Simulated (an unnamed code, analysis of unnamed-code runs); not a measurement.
# Charge state −1 of C_N in AlN (P6_3mc)

One charge state (−1) of a substitutional impurity in AlN (P6_3mc), run in a cell of 192 host atoms with 1 N taken out and 1 C put in.

Method: plane-wave PAW DFT, LDA; relaxation and single points of a defect supercell at fixed charge in a uniform background, in the unnamed code.

## Step 1: Starting point

The cell holds 192 atoms: 96 Al, 95 N and 1 C. Its edges and angles: a = 12.355 Å, b = 12.355 Å, c = 14.830 Å, α = 90.0°, β = 90.0°, γ = 120.0°. It derives from AlN (space group P6_3mc). Nearest the centre at fractional (0.333, 0.167, 0.460): C55 at 0.00 Å, Al5 at 1.88 Å, Al65 at 1.88 Å, Al53 at 1.88 Å, Al50 at 1.89 Å, N8 at 3.05 Å, N68 at 3.05 Å, N64 at 3.05 Å. The cell carries charge −1.

Screening for the image-charge correction: ε∞ = (4.50, 4.50, 4.73), ε0 = (8.21, 8.21, 9.77), from a response run on this crystal (DFPT, PBEsol) at that run's own cell.

The cell's shortest repeat is 12.4 Å.

## Step 2: Geometry, LDA

Each atom starts 0.05 Å or so off its site in a random direction: a symmetric start keeps its symmetry, and would miss off-centre moves and Jahn–Teller distortions. Forces are taken at the zone centre alone. The cell holds 1 electron more than the neutral one, with a uniform background that keeps it neutral on the whole.

qm1.relax_smeared/input.yaml reads:

```yaml
crystal:
  lattice:
    - [3.08877114, 0.0, 0.0]
    - [-1.54438557, 2.67495427, 0.0]
    - [0.0, 0.0, 4.94327145]
  atoms:
    - { symbol: Al, position: [0.66666667, 0.33333333, 0.49700755] }
    - { symbol: Al, position: [0.33333333, 0.66666667, 0.99700755] }
    - { symbol: "N", position: [0.33333333, 0.66666667, 0.37899245] }
    - { symbol: "N", position: [0.66666667, 0.33333333, 0.87899245] }
  supercell: [4, 4, 3]
  defects: [{ substitution: { at: 54, symbol: C } }]
total_charge: -1
basis:
  ecutwfc: 420
  xc_grid: 2
hamiltonian:
  xc: lda
kpoints:
  mp_grid: { grid: [1, 1, 1] }
scf:
  occupations: { method: fermi_dirac, width: 0.01 }
  max_iter: 60
output:
  forces: true
  charged_corrections: { epsilon: [4.5, 4.5, 4.73], static_epsilon: [8.21, 8.21, 9.77] }
relax:
  f_tol: 0.01
  max_steps: 80
  random_displacement: { amplitude: 0.05, seed: 8 }
checkpoint:
  write: "../qm1.relax_smeared.run"
  compress: false
  write_wavefunctions: true
  write_every: 100000
```

Command:

```bash
> dft run input.yaml --threads 4 --pin off --max-ram 14131MiB --backend cpu --events-out ev --progress --plain --runs-dir out
```

Numbers of over 12 decimals in the logs are rounded to 6 here.

The program printed:

```text
[... repeated set-up lines and file paths are left out, and long positions are rounded to six places ...]
Engine: dft, aarch64-unknown-linux-gnu
Pseudopotentials: kind: paw
Pseudopotential: Al, paw, valence charge 3, recommended cutoff 420 eV (normal), Al.paw
Pseudopotential: N, paw, valence charge 5, recommended cutoff 420 eV (normal), N.paw
Pseudopotential: C, paw, valence charge 4, recommended cutoff 420 eV (normal), C.paw
Functional definition: SPW92
  exchange = slater_x
  correlation = pw_c
Crystal: 192 atoms, lattice volume = 1960.459 Å³
Basis set: ecut = 420 eV, 38359 PW (Γ), exchange–correlation on 180×180×200 points (8 copies of the dense FFT grid, shifted against one another)
Bands: 576, of which v1, the nominal top of the filled ones, is band 384 counted from 1 (383 counted from 0)
Symmetry: 1 space group operations
k-points: 1
Non-local potential: Al, projectors of the file, l = 0: 2, l = 1: 2, l = 2: 1
Non-local potential: N, projectors of the file, l = 0: 2, l = 1: 2, l = 2: 1
Non-local potential: C, projectors of the file, l = 0: 2, l = 1: 2, l = 2: 1
PAW form: soft (Blöchl's): semilocal exchange-correlation on the pseudo side does not see the compensation charge
PAW frozen core: Al, regenerated for the run's functional, and the local potential with it (the file was generated under x = pbe(κ = 0.804, μ = 0.219515), c = pbe(β = 0.066725))
PAW frozen core: N, regenerated for the run's functional, and the local potential with it (the file was generated under x = pbe(κ = 0.804, μ = 0.219515), c = pbe(β = 0.066725))
PAW frozen core: C, regenerated for the run's functional, and the local potential with it (the file was generated under x = pbe(κ = 0.804, μ = 0.219515), c = pbe(β = 0.066725))
PAW one-centre angular grid: Al, 110 points (default); XC on 64 Gauss nodes
PAW one-centre angular grid: N, 110 points (default); XC on 64 Gauss nodes
PAW one-centre angular grid: C, 110 points (default); XC on 64 Gauss nodes
Initial density: superposition of atomic densities (neutral atoms scaled as one to the charged cell's electrons: chi_scale 0, normalization atom), corrected by the library's trained network
Initial wavefunctions: pseudopotential atomic-orbital guess
Functional: x = slater, c = lda
SCF iter   1: F=—  HF=-85275.901767 eV  |F-HF|=—  |Δ(HF+E_count)|=         —  Δρ=1.00e-2  dr2=2.58e0  ethr=1.77e-3  ⟨swp⟩=6.0  Hψ=2648  notcnv=0  defer=84
preconditioner: auto → Resta (q_TF=auto, 2.334 Å⁻¹)  ε∞=4.2  [insulator: Δε(μ)=3.252 eV  Ē_g=13.030 eV  σ=0.010 eV  W_gap=1.00  n_scr=424 (ndim 8)  ℏωp=23.2 eV  f_vac=0.000  D(μ)=0.00/eV (n_scr^D=0)  ε∞_Penn≈4.2]
SCF iter   2: F=—  HF=-85275.232342 eV  |F-HF|=—  |Δ(HF+E_count)|=   6.69e-1  Δρ=3.86e-3  dr2=4.76e-1  ethr=3.36e-4  ⟨swp⟩=3.0  Hψ=940  notcnv=0  defer=177
SCF iter   3: F=—  HF=-85275.099641 eV  |F-HF|=—  |Δ(HF+E_count)|=   1.33e-1  Δρ=9.67e-4  dr2=5.12e-2  ethr=6.20e-5  ⟨swp⟩=2.0  Hψ=686  notcnv=0  defer=185
SCF iter   4: F=—  HF=-85275.084713 eV  |F-HF|=—  |Δ(HF+E_count)|=   1.49e-2  Δρ=2.00e-4  dr2=3.72e-3  ethr=6.67e-6  ⟨swp⟩=2.0  Hψ=666  notcnv=0  defer=185
SCF iter   5: F=—  HF=-85275.083755 eV  |F-HF|=—  |Δ(HF+E_count)|=   9.58e-4  Δρ=6.62e-5  dr2=1.37e-4  ethr=4.84e-7  ⟨swp⟩=2.0  Hψ=687  notcnv=0  defer=185
SCF iter   6: F=—  HF=-85275.083968 eV  |F-HF|=—  |Δ(HF+E_count)|=   2.13e-4  Δρ=2.33e-5  dr2=1.70e-5  ethr=1.78e-8  ⟨swp⟩=2.0  Hψ=774  notcnv=0  defer=185
SCF iter   7: F=-85275.083962 eV  HF=-85275.083963 eV  |F-HF|=1.10e-6  |Δ(HF+E_count)|=   4.56e-6  Δρ=5.11e-6  dr2=1.30e-6  ethr=3.26e-10  ⟨swp⟩=4.0  Hψ=1351  notcnv=0
SCF 1 converged in 7 iterations: F = -85275.083962 eV  dr2 = 1.30e-6
  greatest PAW one-centre occupation: 0.786 electrons in one spin orbital (limit 2), on the N atom at site 190 (counted from 0), in its partial waves of l = 0
relax step   1: F+E_penalty+E_count = -85275.08396197 eV  Δ(F+E_penalty+E_count) = +0.000e0 eV  max|allowed force component| = 2.346e0 eV/Å  Δτ_max = 0.0000 Å  (7 SCF iters, dr2 threshold 2.50e-6 eV, accepted)
[... the SCF cycles and remarks between the steps are left out from here to the last step ...]
relax step   2: F+E_penalty+E_count = -85278.93518490 eV  Δ(F+E_penalty+E_count) = -3.851e0 eV  max|allowed force component| = 1.187e0 eV/Å  Δτ_max = 0.0656 Å  (6 SCF iters, dr2 threshold 1.00e-4 eV, accepted)
relax step   3: F+E_penalty+E_count = -85280.66969641 eV  Δ(F+E_penalty+E_count) = -1.735e0 eV  max|allowed force component| = 6.935e-2 eV/Å  Δτ_max = 0.0482 Å  (6 SCF iters, dr2 threshold 8.80e-5 eV, accepted)
relax step   4: F+E_penalty+E_count = -85280.67273635 eV  Δ(F+E_penalty+E_count) = -3.040e-3 eV  max|allowed force component| = 3.015e-2 eV/Å  Δτ_max = 0.0044 Å  (6 SCF iters, dr2 threshold 3.01e-7 eV, accepted)
SCF iter   1: F=—  HF=-85280.672807 eV  |F-HF|=—  |Δ(HF+E_count)|=         —  Δρ=9.66e-5  dr2=4.06e-4  ethr=3.83e-7  ⟨swp⟩=4.0  Hψ=1313  notcnv=0  defer=185
SCF iter   2: F=—  HF=-85280.672712 eV  |F-HF|=—  |Δ(HF+E_count)|=   9.53e-5  Δρ=4.65e-5  dr2=1.20e-4  ethr=5.28e-8  ⟨swp⟩=2.0  Hψ=952  notcnv=0  defer=185
SCF iter   3: F=—  HF=-85280.672684 eV  |F-HF|=—  |Δ(HF+E_count)|=   2.82e-5  Δρ=7.18e-6  dr2=8.17e-6  ethr=1.56e-8  ⟨swp⟩=2.0  Hψ=680  notcnv=0  defer=185
SCF iter   4: F=—  HF=-85280.672953 eV  |F-HF|=—  |Δ(HF+E_count)|=   2.69e-4  Δρ=4.62e-6  dr2=1.09e-6  ethr=1.06e-9  ⟨swp⟩=2.0  Hψ=559  notcnv=0  defer=185
iter 5 did not close the SCF: its close was put off for the readings that it lacked (scf_convergence_deferred on its scf_iter line)
SCF iter   5: F=-85280.672953 eV  HF=-85280.672953 eV  |F-HF|=4.42e-8  |Δ(HF+E_count)|=   2.88e-7  Δρ=1.23e-6  dr2=5.74e-8  ethr=1.42e-10  ⟨swp⟩=2.0  Hψ=632  notcnv=0  defer=185
SCF iter   6: F=-85280.672953 eV  HF=-85280.672953 eV  |F-HF|=1.22e-9  |Δ(HF+E_count)|=   1.73e-8  Δρ=3.07e-7  dr2=1.74e-9  ethr=7.47e-12  ⟨swp⟩=1.0  Hψ=1355  notcnv=0
SCF 5 converged in 6 iterations: F = -85280.672953 eV  dr2 = 1.74e-9
relax step   5: F+E_penalty+E_count = -85280.67295273 eV  Δ(F+E_penalty+E_count) = -2.164e-4 eV  max|allowed force component| = 5.593e-3 eV/Å  Δτ_max = 0.0036 Å  (6 SCF iters, accepted)
NSCF: frozen V_eff on 1 k-points
the band table was solved once a step of the walk had ended and its energy, with any forces and stress, was formed, with the checks that follow a solve (2563 applications of the Hamiltonian). They found nothing against the state; [...]
SCF converged after 6 iterations
Free energy (F): -85280.672953 eV
Harris-Foulkes:  -85280.672953 eV  (|F-HF|=1.22e-9)
Internal energy: -85280.672953 eV  (E = F + TS)
E sigma→0 (E₀):  -85280.672953 eV
Fermi energy:    9.735936 eV
--- Per-component energies (eV) ---
  E_band       = 1438.581755
  E_kinetic    = 15325.161488
  E_local      = -21284.780917  (includes V_loc(G=0)·N_el)
  E_nonlocal   = 5516.691415
  E_hartree    = 7303.110238
  E_xc         = -9680.350950
  E_vxc        = -10355.893696  (∫ρ·V_xc dr)
  E_paw        = -53939.129926  (= ΣΔE_a)
  E_vpaw       = -2368.825625  (= ΣTr[D̂ρ^β])
  E_aug_tail   = 0.008677  (compensation charges beyond the density's cutoff)
  E_ewald      = -28534.398780
  E_core_change = 13.015803  (= ΣΔE_core)
  E_smearing   = -0.000000  (= −TS)
  E_closure    = 0.000000  (closes the sum)
  E_deformation_potential = -17.573894  (in the stress; not in F)
  Σ components = -85280.672953   (vs F -85280.672953, Δ=0.00e0)
--- Forces (eV/Å), atoms counted from 1 ---
  atom   1  Al    -0.00001578    -0.00005063    -0.00129274
  atom   2  Al     0.00141852    -0.00048741    -0.00056412
  [... 1 atom left out ...]
  atom   4  N     -0.00148575    -0.00058989     0.00133282
  atom   5  Al     0.00073474    -0.00000672     0.00169987
  [... 2 atoms left out ...]
  atom   8  N      0.00157059     0.00096447    -0.00337631
  [... 41 atoms left out ...]
  atom  50  Al    -0.00005253    -0.00011999    -0.00208348
  [... 1 atom left out ...]
  atom  52  N      0.00134648    -0.00078663     0.00158854
  atom  53  Al    -0.00058780    -0.00012572     0.00163832
  [... 1 atom left out ...]
  atom  55  C     -0.00014400     0.00032250     0.00047456
  [... 8 atoms left out ...]
  atom  64  N      0.00000224     0.00158380     0.00101088
  atom  65  Al     0.00016685     0.00014597     0.00171634
  [... 2 atoms left out ...]
  atom  68  N      0.00002901    -0.00161770    -0.00381521
  [... 124 atoms left out ...]
  max |Σ_I F_I| component: 1.22e-5 eV/Å
--- Charged-cell corrections in eV (Makov–Payne, q = -1.000 e, ε = [8.210, 8.210, 9.770]) ---
  F (periodic)     = -85280.672953  (uncorrected; the corrections below are reported, never added to it)
  E_corr1          = +0.187315  (monopole, q²α_M/2ε̄L, of the cell on which ε is isotropic)
  F Makov-Payne    = -85280.485638  (F + E_corr1; no measured alignment; for a localised charge, not one spread in a band: unchecked)
  no potential alignment in this run, which stands beside a crystal: run the host's input off dft write-host-input, and read the two finished runs by dft place-levels (neither reads a slab, a wire or a sheet, whose cell leaves a vacuum)
--- Band table (eV) ---
  k-point 0: bands = ["-8.0762", "-7.6466", "-7.6177", "-7.3286", [... 568 left out ...] "17.7941", "17.9456", "17.9457", "17.9457"]
--- Relaxed structure (5 steps of the walk, 5 accepted, 0 SCFs on fresh bases) ---
  F+E_penalty+E_count = -85280.67295273 eV   max|allowed force component| = 5.593e-3 eV/Å
  atoms:
    - { symbol: Al, position: [0.166313, 0.083275, 0.165187] }
    - { symbol: Al, position: [0.083445, 0.166016, 0.333116] }
    [... 1 atom left out ...]
    - { symbol: N, position: [0.165060, 0.082648, 0.291087] }
    - { symbol: Al, position: [0.165640, 0.082939, 0.499880] }
    [... 2 atoms left out ...]
    - { symbol: N, position: [0.162809, 0.081523, 0.628887] }
    [... 41 atoms left out ...]
    - { symbol: Al, position: [0.332916, 0.166576, 0.334397] }
    [... 1 atom left out ...]
    - { symbol: N, position: [0.416845, 0.082649, 0.291085] }
    - { symbol: Al, position: [0.416555, 0.082941, 0.499880] }
    [... 1 atom left out ...]
    - { symbol: C, position: [0.332913, 0.166571, 0.462393] }
    [... 8 atoms left out ...]
    - { symbol: N, position: [0.416844, 0.334432, 0.291088] }
    - { symbol: Al, position: [0.416547, 0.333844, 0.499879] }
    [... 2 atoms left out ...]
    - { symbol: N, position: [0.417966, 0.336679, 0.628887] }
    [... 124 atoms left out ...]
```

Elapsed: 2.1 min, on 4 threads of Arm Neoverse V2, shared host; peak memory 3.2 GiB; 8.2 min of CPU time.

The steps of the relaxation:

```csv
step,energy less that of the first step (eV),largest force component (eV/Å)
1,0.0000,2.3459
2,-3.8512,1.1868
3,-5.5857,0.0693
4,-5.5888,0.0301
5,-5.5890,0.0056
```

The atoms that moved most (Å, from the sites as typed, ahead of the random displacement, the mean shift of all atoms taken out):

```csv
atom,dx,dy,dz,length
Al54,0.000,0.000,-0.077,0.077
N8,-0.032,-0.018,0.034,0.050
N56,0.032,-0.018,0.034,0.050
N68,0.000,0.037,0.034,0.050
C55,0.000,0.000,0.036,0.036
N52,0.011,-0.006,-0.032,0.035
N4,-0.011,-0.006,-0.032,0.035
N64,0.000,0.013,-0.032,0.035
```

The largest force component ends at 0.0056 eV/Å, within the tolerance of 0.01 eV/Å. The energy fell by 5.59 eV, counted from the randomly displaced start.

Neighbours of C55 at the end:

```csv
atom,distance (Å)
Al53,1.874
Al65,1.874
Al5,1.874
Al50,1.898
Al54,2.942
N56,3.067
N8,3.067
N68,3.067
N4,3.111
N52,3.111
N64,3.111
N91,3.122
N43,3.122
N103,3.122
N7,3.122
N115,3.122
```

(Part 1 of 2 ends here.)

[Logs are printed without paths, hosts, clocks, repeated set-up lines and the standing remarks that a program may print on its own settings, such as how far it seeks lower states.]

[Hosts, paths, dates, database ids (printed as entryN), source tags and the programs' standing remarks are cut or masked in the printed files.]

[A defect's name tells the site on which it was built; relaxed atoms can leave that site.]

[For some hosts the program warned that the k-mesh of the response run may be too coarse for force constants and the static dielectric constant; such warnings are not shown here.]
